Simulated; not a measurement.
# Bi2Te2PbS2 (R-3m): the gap up the ladder of methods

Wanted: a ladder of band gaps for Bi2Te2PbS2 (R-3m), from density functionals to G0W0.

Method: density functionals, hybrids and G0W0, plane waves, PAW.

### 1. The structure

Symmetry: R-3m, No. 166, trigonal system. The conventional cell has a = 4.270 Å, b = 4.270 Å, c = 40.413 Å, α = 90.00°, β = 90.00°, γ = 120.00°. Nearest to Bi lie 3 S at 3.02 Å and 3 Te at 3.04 Å. Nearest to Te lie 3 Bi at 3.04 Å. Nearest to Pb lie 6 S at 2.99 Å. Nearest to S lie 3 Pb at 2.99 Å and 3 Bi at 3.02 Å. Farther neighbours and most contacts between anions are not listed.

The cell and positions come from the Crystallography Open Database and are kept as given unless a step says otherwise. Spin-orbit coupling is left out unless a step names it. The default PAW set here is soft_2. Its files were made with PBE.

### 2. PBE on the 6×6×6 mesh

Levels along a band path and on the mesh show where this functional puts the band edges.

This step: DFT, PBE, plane waves, PAW.

input.yaml reads:

```yaml
crystal:
  lattice:
    - [2.13505, 1.2326716922, 13.4709566667]
    - [-2.13505, 1.2326716922, 13.4709566667]
    - [0.0, -2.4653433845, 13.4709566667]
  atoms:
    - { symbol: Bi, position: [0.58139, 0.58139, 0.58139] }
    - { symbol: Bi, position: [0.41861, 0.41861, 0.41861] }
    - { symbol: Te, position: [0.87066, 0.87066, 0.87066] }
    - { symbol: Te, position: [0.12934, 0.12934, 0.12934] }
    - { symbol: Pb, position: [0.0, 0.0, 0.0] }
    - { symbol: S, position: [0.29134, 0.29134, 0.29134] }
    - { symbol: S, position: [0.70866, 0.70866, 0.70866] }
kpoints:
  mp_grid: { grid: [6, 6, 6] }
  band_path:
    path:
      - [[0.0, 0.0, 0.0], [0.5, 0.5, 0.5], [0.82775112, 0.17224888, 0.5]]
      - [[0.5, -0.17224888, 0.17224888], [0.5, 0.0, 0.0], [0.0, 0.0, 0.0], [0.33612444, -0.33612444, 0.0]]
      - [[0.66387556, 0.0, 0.33612444], [0.5, 0.0, 0.5], [0.0, 0.0, 0.0]]
    npoints: 10
hamiltonian:
  xc: pbe
scf:
  occupations: { method: fermi_dirac, width: 0.02 }
  n_extra_bands: 6
output:
  eigenvalues: true
  forces: true
  stress: true
  write_density: true
  write_potential: true
  elf: true
  volumetric_format: npy
```

Command:

```sh
$ dft run input.yaml --threads 3 --pin off --max-ram 64512MiB --backend cuda --events-out ev --progress --plain --runs-dir out --devices 1 --max-vram 24GiB  # rebuilt from the run's record
```

Numbers of over 12 decimals in the logs are rounded to 6 here.

Output:

```text
basis.fft_grid_basis auto: the FFT boxes are laid along the combinations [[1, -1, 0], [0, 1, 0], [0, -1, 1]] of the cell's own vectors, 4.270, 13.695 and 4.270 Å long. The dense box has 30×96×30 points. Along the cell's own vectors, as sized, it would have 96×96×96, 10.24 times as many. Of the 12 symmetry operations that the crystal satisfies within crystal.symmetry.tolerance (time reversal apart; of a slab, those th [...]
scf.n_extra_bands = 6 over 44 filled bands (N_el = 88.0): the run solves 50 bands
GPUs: using 1 of 1 available (devices: 1).
Engine: dft, x86_64-unknown-linux-gnu
Pseudopotentials: kind: paw
Pseudopotential: Bi, paw, valence charge 15, recommended cutoff 420 eV (normal), Bi.paw
Pseudopotential: Te, paw, valence charge 16, recommended cutoff 420 eV (normal), Te.paw
Pseudopotential: Pb, paw, valence charge 14, recommended cutoff 420 eV (normal), Pb.paw
Pseudopotential: S, paw, valence charge 6, recommended cutoff 420 eV (normal), S.paw
Functional definition: PBE
  parameter kappa = 0.804
  parameter beta = 0.066725
  exchange = pbe_x(kappa = kappa, mu = beta*pi^2/3)
  correlation = pbe_c(beta = beta)
device memory: the entry about to start is reckoned to put 4.0 GiB on a device that reports 74.0 GiB free (of which the cap on the GPU budget leaves the run 24.0 GiB)
GPU FFT provider: cuFFT
GPU libraries: cuBLAS 13.8.2, cuFFT 12.4.0, cuSOLVER 12.3.4
Crystal: 7 atoms, lattice volume = 212.718 Å³
Basis set: ecut = 420 eV, 4143 PW (Γ), FFT grids on a1−a2, a2, −a2+a3, exchange–correlation on 60×192×60 points (8 copies of the dense FFT grid, shifted against one another)
Bands: 50, of which v1, the nominal top of the filled ones, is band 44 counted from 1 (43 counted from 0)
Symmetry: 12 space group operations
Space group: R-3m (ITA 166), of the structure as read, at distance tolerance 6.0e-5 Å
k-points: 32 of 216
Non-local potential: Bi, projectors of the file, l = 0: 2, l = 1: 2, l = 2: 2, l = 3: 2
Non-local potential: Te, projectors of the file, l = 0: 2, l = 1: 2, l = 2: 2, l = 3: 2
Non-local potential: Pb, projectors of the file, l = 0: 2, l = 1: 2, l = 2: 2, l = 3: 2
Non-local potential: S, projectors of the file, l = 0: 2, l = 1: 2, l = 2: 2
PAW form: soft (Blöchl's): semilocal exchange-correlation on the pseudo side does not see the compensation charge
PAW one-centre angular grid: Bi, 590 points (default); XC on 64 Gauss nodes
PAW one-centre angular grid: Te, 590 points (default); XC on 64 Gauss nodes
PAW one-centre angular grid: Pb, 590 points (default); XC on 64 Gauss nodes
PAW one-centre angular grid: S, 110 points (default); XC on 64 Gauss nodes
Initial density: superposition of atomic densities (neutral atoms: chi_scale 0, normalization atom), corrected by the library's trained network
Initial wavefunctions: pseudopotential atomic-orbital guess
GPU buffer pool allocated for 86400 grid points (all kernels)
GPU transforms: local potential and band sums: pruned to the plane-wave sphere, on 30×96×30
Functional: x = pbe(κ = 0.804, μ = 0.219515), c = pbe(β = 0.066725)
SCF iter   1: F=—  HF=-52466.088795 eV  |F-HF|=—  |Δ(HF+E_count)|=         —  Δρ=1.08e-3  dr2=4.69e-3  ethr=1.77e-3  ⟨swp⟩=8.2  Hψ=7132  notcnv=0
preconditioner: auto → Resta (q_TF=auto, 2.355 Å⁻¹)  ε∞=4.1  [insulator: Δε(μ)=0.336 eV  Ē_g=10.091 eV  σ=0.020 eV  W_gap=1.00  n_scr=52 (ndim 8)  ℏωp=17.6 eV  f_vac=0.012  D(μ)=0.00/eV (n_scr^D=0)  ε∞_Penn≈4.1]
SCF iter   2: F=—  HF=-52466.087990 eV  |F-HF|=—  |Δ(HF+E_count)|=   8.06e-4  Δρ=5.19e-4  dr2=6.68e-4  ethr=5.32e-6  ⟨swp⟩=2.8  Hψ=3591  notcnv=0  defer=32
SCF iter   3: F=—  HF=-52466.088454 eV  |F-HF|=—  |Δ(HF+E_count)|=   4.64e-4  Δρ=2.65e-4  dr2=3.11e-4  ethr=7.59e-7  ⟨swp⟩=2.0  Hψ=1947  notcnv=0  defer=32
SCF iter   4: F=—  HF=-52466.088703 eV  |F-HF|=—  |Δ(HF+E_count)|=   2.49e-4  Δρ=1.30e-4  dr2=2.13e-4  ethr=3.53e-7  ⟨swp⟩=2.0  Hψ=1921  notcnv=0  defer=32
SCF iter   5: F=—  HF=-52466.088406 eV  |F-HF|=—  |Δ(HF+E_count)|=   2.97e-4  Δρ=4.36e-5  dr2=5.74e-6  ethr=2.42e-7  ⟨swp⟩=2.0  Hψ=1723  notcnv=0  defer=32
SCF iter   6: F=—  HF=-52466.088815 eV  |F-HF|=—  |Δ(HF+E_count)|=   4.09e-4  Δρ=1.23e-5  dr2=4.59e-7  ethr=6.52e-9  ⟨swp⟩=2.7  Hψ=2925  notcnv=0  defer=32
SCF iter   7: F=-52466.088816 eV  HF=-52466.088816 eV  |F-HF|=1.63e-8  |Δ(HF+E_count)|=   5.18e-7  Δρ=3.42e-6  dr2=7.19e-8  ethr=1.14e-10  ⟨swp⟩=15.1  Hψ=13799  notcnv=0
SCF 1 converged in 7 iterations: F = -52466.088816 eV  dr2 = 7.19e-8
[...]
device memory: the entry about to start is reckoned to put 8.8 GiB on a device that reports 74.4 GiB free (of which the cap on the GPU budget leaves the run 24.0 GiB)
NSCF: frozen V_eff on 73 k-points, pencils in batches of 32, up to order 220
SCF converged after 7 iterations
Free energy (F): -52466.088816 eV
Harris-Foulkes:  -52466.088816 eV  (|F-HF|=1.63e-8)
Internal energy: -52466.088815 eV  (E = F + TS)
E sigma→0 (E₀):  -52466.088815 eV
Entropy (-TS):   -0.000001 eV (-0.000 meV/atom)
Fermi energy:    8.541462 eV
--- Per-component energies (eV) ---
  E_band       = -825.514853
  E_kinetic    = 1461.498307
  E_local      = -7288.848761  (includes V_loc(G=0)·N_el)
  E_nonlocal   = 909.726892
  E_hartree    = 3284.214975
  E_xc         = -967.144330
  E_vxc        = -804.652429  (∫ρ·V_xc dr)
  E_paw        = -42253.611206  (= ΣΔE_a)
  E_vpaw       = -1671.663512  (= ΣTr[D̂ρ^β])
  E_aug_tail   = -0.001191  (compensation charges beyond the density's cutoff)
  E_ewald      = -7611.923501
  E_smearing   = -0.000001  (= −TS)
  E_closure    = 0.000000  (closes the sum)
  Σ components = -52466.088816   (vs F -52466.088816, Δ=0.00e0)
--- Forces (eV/Å), atoms counted from 1 ---
  atom   1  Bi     0.00000000    -0.00000000     0.03984138
  atom   2  Bi     0.00000000     0.00000000    -0.03984138
  atom   3  Te     0.00000000     0.00000000    -0.03753059
  atom   4  Te     0.00000000    -0.00000000     0.03753059
  atom   5  Pb     0.00000000    -0.00000000    -0.00000000
  atom   6  S      0.00000000    -0.00000000     0.00934319
  atom   7  S      0.00000000     0.00000000    -0.00934319
  max |Σ_I F_I| component: 2.08e-17 eV/Å
--- Stress (GPa, compression-positive) ---
        0.901631       0.000000       0.000000
        0.000000       0.901631      -0.000000
        0.000000      -0.000000       1.106773
  P = ⅓ Tr σ = 0.9700 GPa (9.700 kbar)
--- Band table (eV; the first three rows and the last of 32) ---
  k-point 0: bands = [... 40 lower, 7.4944, 7.4944, 7.5019, 7.9432, 9.1822, 9.6660, 9.9644, 9.9644, ... 2 higher]
  k-point 1: bands = [... 40 lower, 7.1197, 7.4144, 7.6020, 8.0319, 9.3699, 10.1105, 10.1721, 10.5539, ... 2 higher]
  k-point 2: bands = [... 40 lower, 6.9084, 7.0304, 7.1219, 7.5952, 9.8249, 10.2630, 10.5848, 10.9780, ... 2 higher]
  k-point 31: bands = [... 40 lower, 7.3216, 7.5533, 7.5533, 8.3741, 8.7088, 9.7509, 9.7509, 9.9062, ... 2 higher]
```

Elapsed: 4.6 s, on 1 × NVIDIA H100 80GB HBM3 (shared by 3 runs) with 3 threads of AMD EPYC 7R13 (Zen 3), shared host; peak memory 1.2 GiB; 5.3 s of CPU time.

This step gave:

```yaml
pressure: 0.9700 GPa
filled_bands: 44
gap: 0.3348 eV
valence_top_at: T
conduction_bottom_at: T
least_direct_gap: 0.3348 eV
```

Over mesh and path the gap is 0.335 eV, direct, at k = (0.500, 0.500, 0.500).

### 3. PBE+SOC on the 6×6×6 mesh

This run has two-component orbitals with spin-orbit coupling.

This step: DFT, PBE with spin-orbit coupling, plane waves, PAW.

input.yaml, the sections that differ from step 2:

```yaml
kpoints:
  mp_grid: { grid: [6, 6, 6] }
  band_path:
    path:
      - [0.0, 0.0, 0.0]
      - [0.5, 0.5, 0.5]
      - [0.82775112, 0.17224888, 0.5]
      - [0.5, -0.17224888, 0.17224888]
      - [0.5, 0.0, 0.0]
      - [0.33612444, -0.33612444, 0.0]
      - [0.66387556, 0.0, 0.33612444]
      - [0.5, 0.0, 0.5]
    npoints: 1
scf:
  occupations: { method: fermi_dirac, width: 0.02 }
  n_extra_bands: 12
magnetization:
  noncollinear: true
  spin_orbit: true
# crystal, hamiltonian, output: as in step 2
```

Output:

```text
[...]
GPUs: using 1 of 1 available (devices: 1).
[...]
non-collinear run that drives no moment, with spin-orbit: no starting moment large enough to seed its density (crystal.atoms[].spin), no starting occupations that ask for one, no magnetisation constraint and no magnetic field, so the semilocal B_xc is pinned to zero
[...]
GPU FFT provider: cuFFT
GPU libraries: cuBLAS 13.8.2, cuFFT 12.4.0, cuSOLVER 12.3.4
Crystal: 7 atoms, lattice volume = 212.718 Å³
Basis set: ecut = 420 eV, 4143 PW (Γ), FFT grids on a1−a2, a2, −a2+a3, exchange–correlation on 60×192×60 points (8 copies of the dense FFT grid, shifted against one another)
Bands: 100, of which v1, the nominal top of the filled ones, is band 88 counted from 1 (87 counted from 0)
Symmetry: 12 space group operations + 12 with time reversal
[...]
k-points: 32 of 216
[...]
atom   3  Te     0.00000000     0.00000000    -0.17090219
  atom   4  Te     0.00000000    -0.00000000     0.17090219
  atom   5  Pb     0.00000000     0.00000000     0.00000000
  atom   6  S      0.00000000    -0.00000000     0.07893978
  atom   7  S      0.00000000     0.00000000    -0.07893978
  max |Σ_I F_I| component: 5.55e-17 eV/Å
--- Stress (GPa, compression-positive) ---
        1.190038       0.000000       0.000000
        0.000000       1.190038      -0.000000
        0.000000      -0.000000       1.279719
  P = ⅓ Tr σ = 1.2199 GPa (12.199 kbar)
--- Band table (eV; the first three rows and the last of 32) ---
  k-point 0: bands = [... 84 lower, 7.8045, 7.8045, 8.0682, 8.0682, 8.6322, 8.6322, 8.7946, 8.7946, ... 8 higher]
  k-point 1: bands = [... 84 lower, 7.6069, 7.6069, 8.0595, 8.0595, 8.8822, 8.8822, 9.6625, 9.6625, ... 8 higher]
  k-point 2: bands = [... 84 lower, 7.2660, 7.2660, 7.6178, 7.6178, 9.3603, 9.3603, 9.8580, 9.8580, ... 8 higher]
  k-point 31: bands = [... 84 lower, 7.8346, 7.8346, 8.1337, 8.1337, 8.4651, 8.4651, 9.0218, 9.0218, ... 8 higher]
[key lines of the parts left out:]
SCF converged after 10 iterations
Magnetization: |M| = 0.0000 μB,  M = (+0.0000, +0.0000, +0.0000) μB
Free energy (F): -52593.349495 eV
Fermi energy:    8.309633 eV
```

Elapsed: 19 s, on 1 × NVIDIA H100 80GB HBM3 (shared by 3 runs) with 3 threads; peak memory 1.7 GiB; 31 s of CPU time.

This step gave:

```
pressure             : 1.220 GPa
gap                  : 0.3315 eV
valence top at       : T
conduction bottom at : T
least direct gap     : 0.3315 eV
```

Over mesh and listed points the gap is 0.331 eV, direct, at k = (0.500, 0.500, 0.500). PBE+SOC against PBE: 0.331 − 0.335 = −0.004 eV, with the same mesh, set of files (read in its fully relativistic form for the spin-orbit run) and cutoff, and both edges at the same k points. The spin-orbit run sees mesh and listed points alone, so its gap is an upper bound: the coupling can move an edge off these points, and the change over the zone, its sign included where it is small, is not known.

### 4. r2SCAN on the 6×6×6 mesh

r2SCAN is a meta-GGA: it depends on the kinetic-energy density as well as on the density and its gradient.

This step: DFT, r2SCAN, plane waves, PAW.

Changes to input.yaml since step 3:

```diff
@@ -27,9 +27,6 @@
 hamiltonian:
-  xc: pbe
+  xc: r2scan
 scf:
-  occupations: { method: fermi_dirac, width: 0.02 }
-  n_extra_bands: 12
-magnetization:
-  noncollinear: true
-  spin_orbit: true
+  occupations: { method: fixed }
+  n_extra_bands: 6
 output:
@@ -38,5 +35 @@
   stress: true
-  write_density: true
-  write_potential: true
-  elf: true
-  volumetric_format: npy
```

Output:

```text
[...]
GPUs: using 1 of 1 available (devices: 1).
[...]
GPU FFT provider: cuFFT
GPU libraries: cuBLAS 13.8.2, cuFFT 12.4.0, cuSOLVER 12.3.4
Crystal: 7 atoms, lattice volume = 212.718 Å³
Basis set: ecut = 500 eV, 5443 PW (Γ), FFT grids on a1−a3, a2−a3, a3, exchange–correlation on 128×128×400 points (64 copies of the dense FFT grid, shifted against one another)
[...]
k-point 0: bands = [... 40 lower, 7.2661, 7.2661, 7.3935, 7.8646, 9.2262, 9.7592, 9.9679, 9.9679, ... 2 higher]
  k-point 1: bands = [... 40 lower, 6.9339, 7.1768, 7.3985, 7.8823, 9.4538, 10.1218, 10.2281, 10.6584, ... 2 higher]
  k-point 2: bands = [... 40 lower, 6.6558, 6.7813, 6.9591, 7.4551, 9.9089, 10.3490, 10.6160, 11.0251, ... 2 higher]
  k-point 31: bands = [... 40 lower, 7.0858, 7.3220, 7.3220, 8.2486, 8.8255, 9.7509, 9.7509, 9.9821, ... 2 higher]
[key lines of the parts left out:]
SCF converged after 7 iterations
Free energy (F): -52547.214627 eV
Fermi energy:    8.248633 eV
P = ⅓ Tr σ = 0.1542 GPa (1.542 kbar)
```

Wall time 12 s (1 × NVIDIA H100 80GB HBM3 (shared by 3 runs) with 3 threads); peak memory 1.3 GiB; 12 s of CPU time.

This step gave:

| Quantity | Value |
| --- | --- |
| pressure | 0.1542 GPa |
| gap | 0.5769 eV |
| valence top at | T |
| conduction bottom at | T |
| least direct gap | 0.5769 eV |

Over mesh and listed points the gap is 0.577 eV, direct, at k = (0.500, 0.500, 0.500). r2SCAN against PBE: 0.577 − 0.335 = +0.242 eV. The runs also differ in plane-wave cutoff (420 eV and 500 eV), so how much of this comes from the functional alone is not known.

### 5. HSE06 on the 4×4×4 mesh

HSE06 mixes in a quarter of exact exchange at short range.

This step: DFT, HSE06, plane waves, PAW.

Changes to input.yaml since step 4:

```diff
@@ -14,3 +14,3 @@
 kpoints:
-  mp_grid: { grid: [6, 6, 6] }
+  mp_grid: { grid: [4, 4, 4] }
   band_path:
@@ -27,3 +27,3 @@
 hamiltonian:
-  xc: r2scan
+  xc: hse06
 scf:
@@ -33,3 +33 @@
   eigenvalues: true
-  forces: true
-  stress: true
```

Output:

```text
[...]
GPUs: using 1 of 1 available (devices: 1).
[...]
davidson cushion auto → on  (no smearing: the cushion is to keep the highest requested band from converging to the state above it; pin scf.eigensolver.cushion to override)
[...]
GPU FFT provider: cuFFT
GPU libraries: cuBLAS 13.8.2, cuFFT 12.4.0, cuSOLVER 12.3.4
Crystal: 7 atoms, lattice volume = 212.718 Å³
Basis set: ecut = 420 eV, 4143 PW (Γ), FFT grids on a1−a3, a2−a3, a3
[...]
Fermi energy:    8.092084 eV
[...]
--- Band table (eV; the first three rows and the last of 13) ---
  k-point 0: bands = [... 40 lower, 7.0562, 7.0562, 7.1702, 7.6967, 9.2525, 9.8118, 10.1096, 10.1096, ... 2 higher]
  k-point 1: bands = [... 40 lower, 6.4976, 6.7241, 7.1221, 7.4715, 9.8203, 10.1768, 10.5549, 11.1567, ... 2 higher]
  k-point 2: bands = [... 40 lower, 6.2834, 6.3410, 6.5543, 7.1933, 9.8516, 10.3819, 10.6147, 10.9216, ... 2 higher]
  k-point 12: bands = [... 40 lower, 6.8636, 7.1076, 7.1076, 8.0921, 8.8240, 9.8786, 9.8786, 10.0726, ... 2 higher]
[key lines of the parts left out:]
Free energy (F): -52486.937523 eV
```

It took 76 s on 1 × NVIDIA H100 80GB HBM3 (shared by 3 runs) with 3 threads; peak memory 2.1 GiB.

This step gave:

```yaml
gap: 0.7319 eV
valence_top_at: T
conduction_bottom_at: T
least_direct_gap: 0.7319 eV
exact_exchange_fraction: 0.25
```

Over mesh and listed points the gap is 0.732 eV, direct, at k = (0.500, 0.500, 0.500). HSE06 against PBE: 0.732 − 0.335 = +0.397 eV. The runs also differ in mesh (6×6×6 and 4×4×4), so how much of this comes from the functional alone is not known.

### 6. G0W0@PBE, 4×4×4 mesh, 1265 empty bands, screening to 190 eV

G0W0 replaces the xc potential by a self-energy built once from the orbitals of the start. Levels are corrected in the window of bands that the input names, at points of the mesh.

This step: G0W0 on PBE, plane waves, PAW.

Changes to input.yaml since step 5:

```diff
@@ -15,19 +15,11 @@
   mp_grid: { grid: [4, 4, 4] }
-  band_path:
-    path:
-      - [0.0, 0.0, 0.0]
-      - [0.5, 0.5, 0.5]
-      - [0.82775112, 0.17224888, 0.5]
-      - [0.5, -0.17224888, 0.17224888]
-      - [0.5, 0.0, 0.0]
-      - [0.33612444, -0.33612444, 0.0]
-      - [0.66387556, 0.0, 0.33612444]
-      - [0.5, 0.0, 0.5]
-    npoints: 1
 hamiltonian:
-  xc: hse06
+  xc: pbe
 scf:
   occupations: { method: fixed }
-  n_extra_bands: 6
-output:
-  eigenvalues: true
+gw:
+  n_empty_bands: 1265
+  ecut_chi: 190.0
+  qp_bands: [v2, c2]
+  qp_kpoints: band_edges
+  screening: { model: contour_deformation }
```

Output:

```text
GPUs: using 1 of 1 available (devices: 1).
[...]
GPU FFT provider: cuFFT
GPU libraries: cuBLAS 13.8.2, cuFFT 12.4.0, cuSOLVER 12.3.4
Crystal: 7 atoms, lattice volume = 212.718 Å³
Basis set: ecut = 420 eV, 4143 PW (Γ)
Bands: 53, of which v1, the nominal top of the filled ones, is band 44 counted from 1 (43 counted from 0)
Symmetry: 12 space group operations
[...]
k-points: 13 of 64
[...]
1    46     10.0164    -9.7123    -3.4790   -13.0491  0.7653     9.8738     9.8741  root
[...]
12    43      7.5599   -15.7774     1.1213   -14.1180  0.7523     6.9751     7.0217  root
    12    44      8.3728   -15.1568    -0.1600   -14.8212  0.7709     7.8520     7.8772  root
    12    45      8.7087    -9.4929    -2.8557   -12.1520  0.7938     8.5109     8.5121  root
    12    46      9.7526    -9.5522    -3.4107   -12.8445  0.7757     9.6338     9.6341  root
[key lines of the parts left out:]
SCF converged after 7 iterations
Free energy (F): -52466.096199 eV
Fermi energy:    8.372773 eV
```

The job ended after 3.5 min (1 × NVIDIA H100 80GB HBM3 (shared by 3 runs) with 3 threads; peak memory 6 GiB).

This step gave:

* bands summed: 1309
* RPA ε∞ on this mesh (eigenvalues): 20.11, 20.11, 30.37
* plane waves in the screening matrix: 1273
* G0W0 gap over the corrected points: 0.6349 eV
* k of the valence top: -0.5, -0.5, -0.5
* k of the conduction bottom: -0.5, -0.5, -0.5
* starting gap on the mesh: 0.3359 eV
* Z at the valence top: 0.7709
* Z at the conduction bottom: 0.7938
* least direct G0W0 gap over the corrected points: 0.6349 eV

Over 9 of 13 irreducible mesh points the G0W0 gap is 0.635 eV, direct, at k = (-0.500, -0.500, -0.500). The PBE gap of this run on the mesh is 0.336 eV. The two states that bound the G0W0 gap lie that far apart at the start, so the correction of the gap is 0.635 − 0.336 = +0.299 eV.

(Continued in part 2 of 2.)

[Paths, hosts, dates, memory and timing lines, banners, echoed tables and standing remarks are left out of the program output.]

[Logs are printed without paths, hosts, clocks, repeated set-up lines and the standing remarks that a program may print on its own settings, such as how far it seeks lower states.]

[Runs of the session that timed out or met a known fault of the program may be left out.]

[Cells called generated may have been cut or substituted from an entry of the Crystallography Open Database or the Materials Project.]

[Hosts, paths, dates, database ids (printed as entryN), source tags and the programs' standing remarks are cut or masked in the printed files.]

[Where an RPA ε∞ is given, it is that of the G0W0 mesh and is not shown converged in it. Names of k-points follow the symmetry that the program found, which can be lower than the space group named. Band edges on a path are those of the sampled points; other points can move an edge, and change direct to indirect where valleys lie close.]

[Hybrid gaps are those of their k-mesh and are not shown converged in it.]
